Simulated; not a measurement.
Entries from a set of simulations; values are calculated unless marked as measured.

```xyz
2
Lattice="0.000 2.297 2.297 2.297 0.000 2.297 2.297 2.297 0.000" Properties=species:S:1:pos:R:3 pbc="T T T" subject="ZrN (Fm-3m): electron–phonon coupling and resistivity" method="DFT PBE, scalar-relativistic, plane waves, PAW; PAW set soft_1" program="unnamed code" settings_of_one_run="cutoff 420 eV, 20×20×20 k-mesh, Methfessel-Paxton occupations, smearing width 0.2 eV, 28×28×28 scattering mesh, 4×4×4 q-mesh, PAW set soft 1" cost="7 runs, 16 min in all on 8 threads of Arm Neoverse V1, shared host (the runs of this entry)" notes="This run has no spin polarisation although its electron count is odd. In the run quoted no mode is imaginary at the wavevectors of the 4×4×4 mesh; wavevectors off that mesh are interpolated. Only scattering by harmonic phonons counts; impurities, grain boundaries and thermal expansion are left out." run="PBE, q 4×4×4, k 20×20×20, scattering 28×28×28" coupling_constant_lambda="0.735" log_mean_phonon_energy_omega_log="30.1 meV" states_at_the_fermi_level="0.337 states/eV/spin/cell" resistivity_at_300_k="13.6 μΩ cm" drude_plasma_energy="8.50 eV" resistivity_times_mean_free_path="7.01 × 10⁻¹⁶ Ω m²" hall_coefficient_at_300_k="-14 × 10⁻¹¹ m³/C" change_between_its_two_finest_scattering_meshes="λ 1 %, resistivity at 300 K 4 %" time_of_that_run="8.3 min"
Zr    2.297    2.297    2.297
N     0.000    0.000    0.000
```

[Logs are printed without paths, hosts, clocks, repeated set-up lines and the standing remarks that a program may print on its own settings, such as how far it seeks lower states.]

[Hosts, paths, dates, database ids (printed as entryN), source tags and the programs' standing remarks are cut or masked in the printed files.]
